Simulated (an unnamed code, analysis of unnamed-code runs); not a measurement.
# The vacancy V_C in MgB2C2 (Pnnm) at charge +2

How does the lattice of MgB2C2 (Pnnm) respond to V_C at charge +2, and which states lie at the filling edge? The model is a cell of 60 host atoms with 1 C taken out.

Program: the unnamed code. Level of theory: plane-wave PAW DFT, PBEsol; relaxation and single points of a defect supercell at fixed charge in a uniform background. Results are calculated unless marked as measured.

## (1) Set-up

The cell holds 59 atoms: 12 Mg, 24 B and 23 C. Cell: a = 8.528 Å, b = 8.528 Å, c = 8.298 Å, α = 90.0°, β = 90.0°, γ = 65.6°. It derives from MgB2C2 (space group Pnnm). Nearest the centre at fractional (0.503, 0.718, 0.500): B28 at 1.57 Å, B48 at 1.59 Å, B29 at 1.59 Å, Mg43 at 2.33 Å, Mg24 at 2.33 Å, Mg22 at 2.39 Å, C59 at 2.72 Å, C39 at 2.72 Å. The cell carries charge +2.

The host's dielectric constants go in as inputs: (10.49, 6.47, 9.36) for the electrons alone, (15.97, 10.30, 13.23) with the ions, from a response run on this crystal (DFPT, PBEsol) at that run's own cell.

The cell's shortest repeat is 8.3 Å.

## (2) Relaxing the atoms, PBEsol

Each atom starts 0.05 Å or so off its site in a random direction: a symmetric start keeps its symmetry, and would miss off-centre moves and Jahn–Teller distortions. Forces are taken at the zone centre alone. The cell holds 2 electrons fewer than the neutral one, with a uniform background that keeps it neutral on the whole.

Contents of qp2.relax_smeared/input.yaml:

```yaml
crystal:
  lattice:
    - [4.61713647, 7.17054466, 0.0]
    - [-4.61713647, 7.17054466, 0.0]
    - [0.0, 0.0, 8.29776874]
  atoms:
    - { symbol: Mg, position: [0.0, 0.5, 0.16666667] }
    - { symbol: Mg, position: [0.5, 0.0, 0.16666667] }
    - { symbol: Mg, position: [0.0, 0.0, 0.0] }
    - { symbol: Mg, position: [0.5, 0.5, 0.0] }
    - { symbol: B, position: [0.30686821, 0.42273103, 0.16666667] }
    - { symbol: B, position: [0.80686821, 0.92273103, 0.16666667] }
    - { symbol: B, position: [0.19313179, 0.07726897, 0.16666667] }
    - { symbol: B, position: [0.69313179, 0.57726897, 0.16666667] }
    - { symbol: B, position: [0.42273103, 0.80686821, 0.0] }
    - { symbol: B, position: [0.92273103, 0.30686821, 0.0] }
    - { symbol: B, position: [0.07726897, 0.69313179, 0.0] }
    - { symbol: B, position: [0.57726897, 0.19313179, 0.0] }
    - { symbol: C, position: [0.002565, 0.21825059, 0.16666667] }
    - { symbol: C, position: [0.502565, 0.71825059, 0.16666667] }
    - { symbol: C, position: [0.497435, 0.28174941, 0.16666667] }
    - { symbol: C, position: [0.997435, 0.78174941, 0.16666667] }
    - { symbol: C, position: [0.21825059, 0.502565, 0.0] }
    - { symbol: C, position: [0.71825059, 0.002565, 0.0] }
    - { symbol: C, position: [0.28174941, 0.997435, 0.0] }
    - { symbol: C, position: [0.78174941, 0.497435, 0.0] }
    - { symbol: Mg, position: [0.0, 0.5, 0.5] }
    - { symbol: Mg, position: [0.5, 0.0, 0.5] }
    - { symbol: Mg, position: [0.0, 0.0, 0.33333333] }
    - { symbol: Mg, position: [0.5, 0.5, 0.33333333] }
    - { symbol: B, position: [0.30686821, 0.42273103, 0.5] }
    - { symbol: B, position: [0.80686821, 0.92273103, 0.5] }
    - { symbol: B, position: [0.19313179, 0.07726897, 0.5] }
    - { symbol: B, position: [0.69313179, 0.57726897, 0.5] }
    - { symbol: B, position: [0.42273103, 0.80686821, 0.33333333] }
    - { symbol: B, position: [0.92273103, 0.30686821, 0.33333333] }
    - { symbol: B, position: [0.07726897, 0.69313179, 0.33333333] }
    - { symbol: B, position: [0.57726897, 0.19313179, 0.33333333] }
    - { symbol: C, position: [0.002565, 0.21825059, 0.5] }
    - { symbol: C, position: [0.497435, 0.28174941, 0.5] }
    - { symbol: C, position: [0.997435, 0.78174941, 0.5] }
    - { symbol: C, position: [0.21825059, 0.502565, 0.33333333] }
    - { symbol: C, position: [0.71825059, 0.002565, 0.33333333] }
    - { symbol: C, position: [0.28174941, 0.997435, 0.33333333] }
    - { symbol: C, position: [0.78174941, 0.497435, 0.33333333] }
    - { symbol: Mg, position: [0.0, 0.5, 0.83333333] }
    - { symbol: Mg, position: [0.5, 0.0, 0.83333333] }
    - { symbol: Mg, position: [0.0, 0.0, 0.66666667] }
    - { symbol: Mg, position: [0.5, 0.5, 0.66666667] }
    - { symbol: B, position: [0.30686821, 0.42273103, 0.83333333] }
    - { symbol: B, position: [0.80686821, 0.92273103, 0.83333333] }
    - { symbol: B, position: [0.19313179, 0.07726897, 0.83333333] }
    - { symbol: B, position: [0.69313179, 0.57726897, 0.83333333] }
    - { symbol: B, position: [0.42273103, 0.80686821, 0.66666667] }
    - { symbol: B, position: [0.92273103, 0.30686821, 0.66666667] }
    - { symbol: B, position: [0.07726897, 0.69313179, 0.66666667] }
    - { symbol: B, position: [0.57726897, 0.19313179, 0.66666667] }
    - { symbol: C, position: [0.002565, 0.21825059, 0.83333333] }
    - { symbol: C, position: [0.502565, 0.71825059, 0.83333333] }
    - { symbol: C, position: [0.497435, 0.28174941, 0.83333333] }
    - { symbol: C, position: [0.997435, 0.78174941, 0.83333333] }
    - { symbol: C, position: [0.21825059, 0.502565, 0.66666667] }
    - { symbol: C, position: [0.71825059, 0.002565, 0.66666667] }
    - { symbol: C, position: [0.28174941, 0.997435, 0.66666667] }
    - { symbol: C, position: [0.78174941, 0.497435, 0.66666667] }
  host:
    repeats: [1, 1, 3]
    atoms:
      - { symbol: Mg, position: [0.0, 0.5, 0.5] }
      - { symbol: Mg, position: [0.5, 0.0, 0.5] }
      # ... 18 more atoms of the perfect host
total_charge: 2
basis:
  ecutwfc: 420
  xc_grid: 2
hamiltonian:
  xc: pbesol
  pseudopotentials: { kind: paw, paw: { folder: soft_1 }, xc_functional: pbe }
kpoints:
  mp_grid: { grid: [1, 1, 1] }
scf:
  occupations: { method: fermi_dirac, width: 0.01 }
  max_iter: 60
output:
  forces: true
  charged_corrections:
    epsilon: [10.49, 6.47, 9.36]
    static_epsilon: [15.97, 10.3, 13.23]
    defect_position: [0.502565, 0.718251, 0.5]
relax:
  f_tol: 0.01
  max_steps: 80
  random_displacement: { amplitude: 0.05, seed: 3044 }
checkpoint:
  write: "../qp2.relax_smeared.run"
  compress: false
  write_wavefunctions: true
  write_every: 100000
```

On the command line:

```console
$ dft run input.yaml --threads 4 --pin off --max-ram 7536MiB --backend cpu --events-out ev --progress --plain --runs-dir out
```

Numbers of over 12 decimals in the logs are rounded to 6 here.

What it wrote:

```text
[... repeated set-up lines and file paths are left out, and long positions are rounded to six places ...]
Engine: dft, aarch64-unknown-linux-gnu
Pseudopotentials: kind: paw
Pseudopotential: Mg, paw, valence charge 10, recommended cutoff 420 eV (normal), soft_1/Mg.paw
Pseudopotential: B, paw, valence charge 3, recommended cutoff 420 eV (normal), soft_1/B.paw
Pseudopotential: C, paw, valence charge 4, recommended cutoff 420 eV (normal), soft_1/C.paw
Functional definition: PBEsol
  exchange = pbesol_x
  correlation = pbesol_c
Crystal: 59 atoms, lattice volume = 549.435 Å³
Basis set: ecut = 420 eV, 10723 PW (Γ), exchange–correlation on 120×120×120 points (8 copies of the dense FFT grid, shifted against one another)
Bands: 200, of which v1, the nominal top of the filled ones, is band 141 counted from 1 (140 counted from 0)
Symmetry: 1 space group operations
k-points: 1
Non-local potential: Mg, projectors of the file, l = 0: 3, l = 1: 2, l = 2: 1
Non-local potential: B, projectors of the file, l = 0: 2, l = 1: 2, l = 2: 1
Non-local potential: C, projectors of the file, l = 0: 2, l = 1: 2, l = 2: 1
PAW form: soft (Blöchl's): semilocal exchange-correlation on the pseudo side does not see the compensation charge
PAW frozen core: Mg, regenerated for the run's functional, and the local potential with it (the file was generated under x = pbe(κ = 0.804, μ = 0.219515), c = pbe(β = 0.066725))
PAW frozen core: B, regenerated for the run's functional, and the local potential with it (the file was generated under x = pbe(κ = 0.804, μ = 0.219515), c = pbe(β = 0.066725))
PAW frozen core: C, regenerated for the run's functional, and the local potential with it (the file was generated under x = pbe(κ = 0.804, μ = 0.219515), c = pbe(β = 0.066725))
PAW one-centre angular grid: Mg, 110 points (default); XC on 64 Gauss nodes
PAW one-centre angular grid: B, 110 points (default); XC on 64 Gauss nodes
PAW one-centre angular grid: C, 110 points (default); XC on 64 Gauss nodes
Initial density: superposition of atomic densities (chi_scale 0.1, normalization cell, long waves kept (reshape's long-wave potential 0.12 eV rms))
Initial wavefunctions: pseudopotential atomic-orbital guess
Functional: x = pbesol(κ = 0.804, μ = 0.123457), c = pbesol(β = 0.046)
SCF iter   1: F=—  HF=-32330.657936 eV  |F-HF|=—  |Δ(HF+E_count)|=         —  Δρ=1.12e-1  dr2=8.62e1  ethr=3.10e-3  ⟨swp⟩=7.0  Hψ=955  notcnv=0  defer=12
preconditioner: auto → Resta (q_TF=auto, 2.441 Å⁻¹)  ε∞=3.9  [insulator: Δε(μ)=2.345 eV  Ē_g=12.796 eV  σ=0.010 eV  W_gap=1.00  n_scr=148 (ndim 8)  ℏωp=21.6 eV  f_vac=0.000  D(μ)=0.00/eV (n_scr^D=0)  ε∞_Penn≈3.9]
SCF iter   2: F=—  HF=-32307.423907 eV  |F-HF|=—  |Δ(HF+E_count)|=    2.32e1  Δρ=4.93e-2  dr2=1.46e1  ethr=3.10e-3  ⟨swp⟩=3.0  Hψ=333  notcnv=0  defer=54
SCF iter   3: F=—  HF=-32302.654426 eV  |F-HF|=—  |Δ(HF+E_count)|=    4.77e0  Δρ=1.50e-2  dr2=1.60e0  ethr=3.10e-3  ⟨swp⟩=2.0  Hψ=320  notcnv=0  defer=54
SCF iter   4: F=—  HF=-32302.207825 eV  |F-HF|=—  |Δ(HF+E_count)|=   4.47e-1  Δρ=2.33e-3  dr2=6.03e-2  ethr=5.67e-4  ⟨swp⟩=3.0  Hψ=248  notcnv=0  defer=54
SCF iter   5: F=—  HF=-32302.207731 eV  |F-HF|=—  |Δ(HF+E_count)|=   9.38e-5  Δρ=8.44e-4  dr2=7.31e-3  ethr=2.14e-5  ⟨swp⟩=3.0  Hψ=284  notcnv=0  defer=54
SCF iter   6: F=—  HF=-32302.208575 eV  |F-HF|=—  |Δ(HF+E_count)|=   8.44e-4  Δρ=1.68e-4  dr2=2.04e-4  ethr=2.59e-6  ⟨swp⟩=2.0  Hψ=281  notcnv=0  defer=54
SCF iter   7: F=—  HF=-32302.208814 eV  |F-HF|=—  |Δ(HF+E_count)|=   2.39e-4  Δρ=4.04e-5  dr2=9.36e-6  ethr=7.25e-8  ⟨swp⟩=2.0  Hψ=329  notcnv=0  defer=54
SCF iter   8: F=-32302.208819 eV  HF=-32302.208820 eV  |F-HF|=2.64e-7  |Δ(HF+E_count)|=   5.59e-6  Δρ=9.85e-6  dr2=5.01e-7  ethr=8.87e-10  ⟨swp⟩=4.0  Hψ=598  notcnv=0
SCF 1 converged in 8 iterations: F = -32302.208819 eV  dr2 = 5.01e-7
  greatest PAW one-centre occupation: 1.000 electrons in one spin orbital (limit 2), on the Mg atom at site 1 (counted from 0), in its partial waves of l = 0
relax step   1: F+E_penalty+E_count = -32302.20881924 eV  Δ(F+E_penalty+E_count) = +0.000e0 eV  max|allowed force component| = 3.004e0 eV/Å  Δτ_max = 0.0000 Å  (8 SCF iters, dr2 threshold 2.50e-6 eV, accepted)
[... the SCF cycles and remarks between the steps are left out from here to the last step ...]
relax step   2: F+E_penalty+E_count = -32304.48939739 eV  Δ(F+E_penalty+E_count) = -2.281e0 eV  max|allowed force component| = 1.841e0 eV/Å  Δτ_max = 0.1253 Å  (5 SCF iters, dr2 threshold 1.00e-4 eV, accepted)
relax step   3: F+E_penalty+E_count = -32304.96500456 eV  Δ(F+E_penalty+E_count) = -4.756e-1 eV  max|allowed force component| = 8.571e-1 eV/Å  Δτ_max = 0.2000 Å  (5 SCF iters, dr2 threshold 1.00e-4 eV, accepted)
relax step   4: F+E_penalty+E_count = -32305.17561724 eV  Δ(F+E_penalty+E_count) = -2.106e-1 eV  max|allowed force component| = 5.093e-1 eV/Å  Δτ_max = 0.2000 Å  (5 SCF iters, dr2 threshold 1.00e-4 eV, accepted)
relax step   5: F+E_penalty+E_count = -32305.07986386 eV  Δ(F+E_penalty+E_count) = +9.575e-2 eV  max|allowed force component| = 5.145e-1 eV/Å  Δτ_max = 0.1161 Å  (5 SCF iters, dr2 threshold 5.62e-5 eV, rejected (line search))
relax step   6: F+E_penalty+E_count = -32305.26590778 eV  Δ(F+E_penalty+E_count) = -9.029e-2 eV  max|allowed force component| = 1.075e-1 eV/Å  Δτ_max = 0.0580 Å  (8 SCF iters, accepted)
relax step   7: F+E_penalty+E_count = -32305.24382522 eV  Δ(F+E_penalty+E_count) = +2.208e-2 eV  max|allowed force component| = 2.217e-1 eV/Å  Δτ_max = 0.1000 Å  (6 SCF iters, dr2 threshold 7.22e-7 eV, rejected (line search))
relax step   8: F+E_penalty+E_count = -32305.27150165 eV  Δ(F+E_penalty+E_count) = -5.594e-3 eV  max|allowed force component| = 2.359e-2 eV/Å  Δτ_max = 0.0256 Å  (7 SCF iters, accepted)
relax step   9: F+E_penalty+E_count = -32305.27167986 eV  Δ(F+E_penalty+E_count) = -1.782e-4 eV  max|allowed force component| = 1.274e-2 eV/Å  Δτ_max = 0.0038 Å  (5 SCF iters, accepted)
SCF iter   1: F=—  HF=-32305.271733 eV  |F-HF|=—  |Δ(HF+E_count)|=         —  Δρ=1.44e-4  dr2=8.94e-5  ethr=3.11e-7  ⟨swp⟩=4.0  Hψ=422  notcnv=0  defer=55
SCF iter   2: F=—  HF=-32305.271740 eV  |F-HF|=—  |Δ(HF+E_count)|=   6.87e-6  Δρ=7.43e-5  dr2=1.94e-5  ethr=3.17e-8  ⟨swp⟩=2.0  Hψ=232  notcnv=0  defer=55
SCF iter   3: F=—  HF=-32305.271735 eV  |F-HF|=—  |Δ(HF+E_count)|=   4.33e-6  Δρ=1.11e-5  dr2=6.86e-7  ethr=6.88e-9  ⟨swp⟩=2.0  Hψ=274  notcnv=0  defer=55
SCF iter   4: F=-32305.271735 eV  HF=-32305.271735 eV  |F-HF|=8.11e-10  |Δ(HF+E_count)|=   4.45e-8  Δρ=2.97e-6  dr2=4.17e-8  ethr=3.55e-11  ⟨swp⟩=5.0  Hψ=623  notcnv=0
SCF 10 converged in 4 iterations: F = -32305.271735 eV  dr2 = 4.17e-8
relax step  10: F+E_penalty+E_count = -32305.27173517 eV  Δ(F+E_penalty+E_count) = -5.531e-5 eV  max|allowed force component| = 3.152e-3 eV/Å  Δτ_max = 0.0021 Å  (4 SCF iters, accepted)
NSCF: frozen V_eff on 1 k-points
the band table was solved once a step of the walk had ended and its energy, with any forces and stress, was formed, with the checks that follow a solve (931 applications of the Hamiltonian). They found nothing against the state; [...]
SCF converged after 4 iterations
Free energy (F): -32305.271735 eV
Harris-Foulkes:  -32305.271735 eV  (|F-HF|=8.11e-10)
Internal energy: -32305.271735 eV  (E = F + TS)
E sigma→0 (E₀):  -32305.271735 eV
Fermi energy:    8.218098 eV
--- Per-component energies (eV) ---
  E_band       = -3715.982555
  E_kinetic    = 4030.772908
  E_local      = -23732.007842  (includes V_loc(G=0)·N_el)
  E_nonlocal   = 3074.968591
  E_hartree    = 8149.693234
  E_xc         = -2167.451383
  E_vxc        = -2656.086754  (∫ρ·V_xc dr)
  E_paw        = -7479.867268  (= ΣΔE_a)
  E_vpaw       = -733.015957  (= ΣTr[D̂ρ^β])
  E_aug_tail   = -0.001023  (compensation charges beyond the density's cutoff)
  E_ewald      = -14182.923674
  E_core_change = 1.544721  (= ΣΔE_core)
  E_smearing   = -0.000000  (= −TS)
  E_closure    = -0.000000  (closes the sum)
  E_deformation_potential = 32.718525  (in the stress; not in F)
  Σ components = -32305.271735   (vs F -32305.271735, Δ=0.00e0)
--- Forces (eV/Å), atoms counted from 1 ---
  atom   1  Mg     0.00045931    -0.00019185    -0.00020368
  atom   2  Mg     0.00008085    -0.00093629     0.00022681
  [... 19 atoms left out ...]
  atom  22  Mg    -0.00167807     0.00005232    -0.00020967
  [... 1 atom left out ...]
  atom  24  Mg     0.00082019     0.00029706     0.00315237
  [... 3 atoms left out ...]
  atom  28  B     -0.00254517    -0.00122430    -0.00008750
  atom  29  B     -0.00066093    -0.00057662    -0.00045474
  [... 8 atoms left out ...]
  atom  38  C      0.00103908    -0.00202536    -0.00041883
  atom  39  C     -0.00018041    -0.00094125     0.00041464
  [... 3 atoms left out ...]
  atom  43  Mg     0.00014171     0.00015973    -0.00313373
  [... 4 atoms left out ...]
  atom  48  B     -0.00096440    -0.00115172     0.00030079
  [... 9 atoms left out ...]
  atom  58  C      0.00165432    -0.00049941     0.00046817
  atom  59  C     -0.00026732     0.00087745    -0.00116472
  max |Σ_I F_I| component: 1.22e-4 eV/Å
--- Charged-cell corrections in eV (Makov–Payne, q = +2.000 e, ε = [15.970, 10.300, 13.230]) ---
  F (periodic)     = -32305.271735  (uncorrected; the corrections below are reported, never added to it)
  E_corr1          = +0.775152  (monopole, q²α_M/2ε̄L, of the cell on which ε is isotropic)
  F Makov-Payne    = -32304.496583  (F + E_corr1; no measured alignment; for a localised charge, not one spread in a band: unchecked)
  no potential alignment in this run, which stands beside a crystal: run the host's input off dft write-host-input, and read the two finished runs by dft place-levels (neither reads a slab, a wire or a sheet, whose cell leaves a vacuum)
--- Band table (eV) ---
  k-point 0: bands = ["-67.0309", "-66.8733", "-66.8571", "-66.8530", [... 192 left out ...] "16.7450", "16.7562", "16.7604", "16.8509"]
--- Relaxed structure (10 steps of the walk, 8 accepted, 0 SCFs on fresh bases) ---
  F+E_penalty+E_count = -32305.27173517 eV   max|allowed force component| = 3.152e-3 eV/Å
  atoms:
    - { symbol: Mg, position: [0.001536, 0.503258, 0.165881] }
    - { symbol: Mg, position: [0.502104, 0.003067, 0.165585] }
    [... 19 atoms left out ...]
    - { symbol: Mg, position: [0.501570, -0.003041, 0.500046] }
    [... 1 atom left out ...]
    - { symbol: Mg, position: [0.496931, 0.499756, 0.333244] }
    [... 3 atoms left out ...]
    - { symbol: B, position: [0.703742, 0.554605, 0.500038] }
    - { symbol: B, position: [0.412146, 0.810915, 0.312037] }
    [... 8 atoms left out ...]
    - { symbol: C, position: [0.282014, 0.991736, 0.334894] }
    - { symbol: C, position: [0.776420, 0.494973, 0.333021] }
    [... 3 atoms left out ...]
    - { symbol: Mg, position: [0.496951, 0.499746, 0.666838] }
    [... 4 atoms left out ...]
    - { symbol: B, position: [0.412155, 0.810914, 0.688036] }
    [... 9 atoms left out ...]
    - { symbol: C, position: [0.282000, 0.991725, 0.665180] }
    - { symbol: C, position: [0.776410, 0.494955, 0.667056] }
```

Elapsed: 19 s, on 4 threads of Arm Neoverse V2, shared host; peak memory 0.68 GiB.

The steps of the relaxation:

```tsv
step	energy less that of the first step (eV)	largest force component (eV/Å)
1	0.0000	3.0037
2	-2.2806	1.8410
3	-2.7562	0.8571
4	-2.9668	0.5093
5	-2.8710	0.5145
6	-3.0571	0.1075
7	-3.0350	0.2217
8	-3.0627	0.0236
9	-3.0629	0.0127
10	-3.0629	0.0032
```

Relaxation steps 5, 7 were tried and not accepted.

The atoms that moved most (Å, from the sites as typed, ahead of the random displacement):

```tsv
atom	dx	dy	dz	length
B29	-0.067	-0.045	-0.177	0.195
B48	-0.067	-0.045	0.177	0.195
B28	0.154	-0.085	0.000	0.176
C33	0.015	0.076	0.000	0.078
B10	0.039	0.055	0.000	0.067
Mg21	-0.033	0.055	0.000	0.064
C59	-0.013	-0.054	0.003	0.056
C39	-0.013	-0.054	-0.003	0.056
```

The largest force component ends at 0.0032 eV/Å, within the tolerance of 0.01 eV/Å. The energy fell by 3.06 eV, counted from the randomly displaced start.

Neighbours of the ideal centre at the end:

```tsv
atom	distance (Å)
B28	1.706
B29	1.774
B48	1.775
Mg24	2.337
Mg43	2.338
Mg22	2.373
C38	2.688
C58	2.688
C39	2.706
C59	2.706
```

(Part 1 of 2 ends here.)

[Logs are printed without paths, hosts, clocks, repeated set-up lines and the standing remarks that a program may print on its own settings, such as how far it seeks lower states.]

[Hosts, paths, dates, database ids (printed as entryN), source tags and the programs' standing remarks are cut or masked in the printed files.]

[A defect's name tells the site on which it was built; relaxed atoms can leave that site.]

[For some hosts the program warned that the k-mesh of the response run may be too coarse for force constants and the static dielectric constant; such warnings are not shown here.]
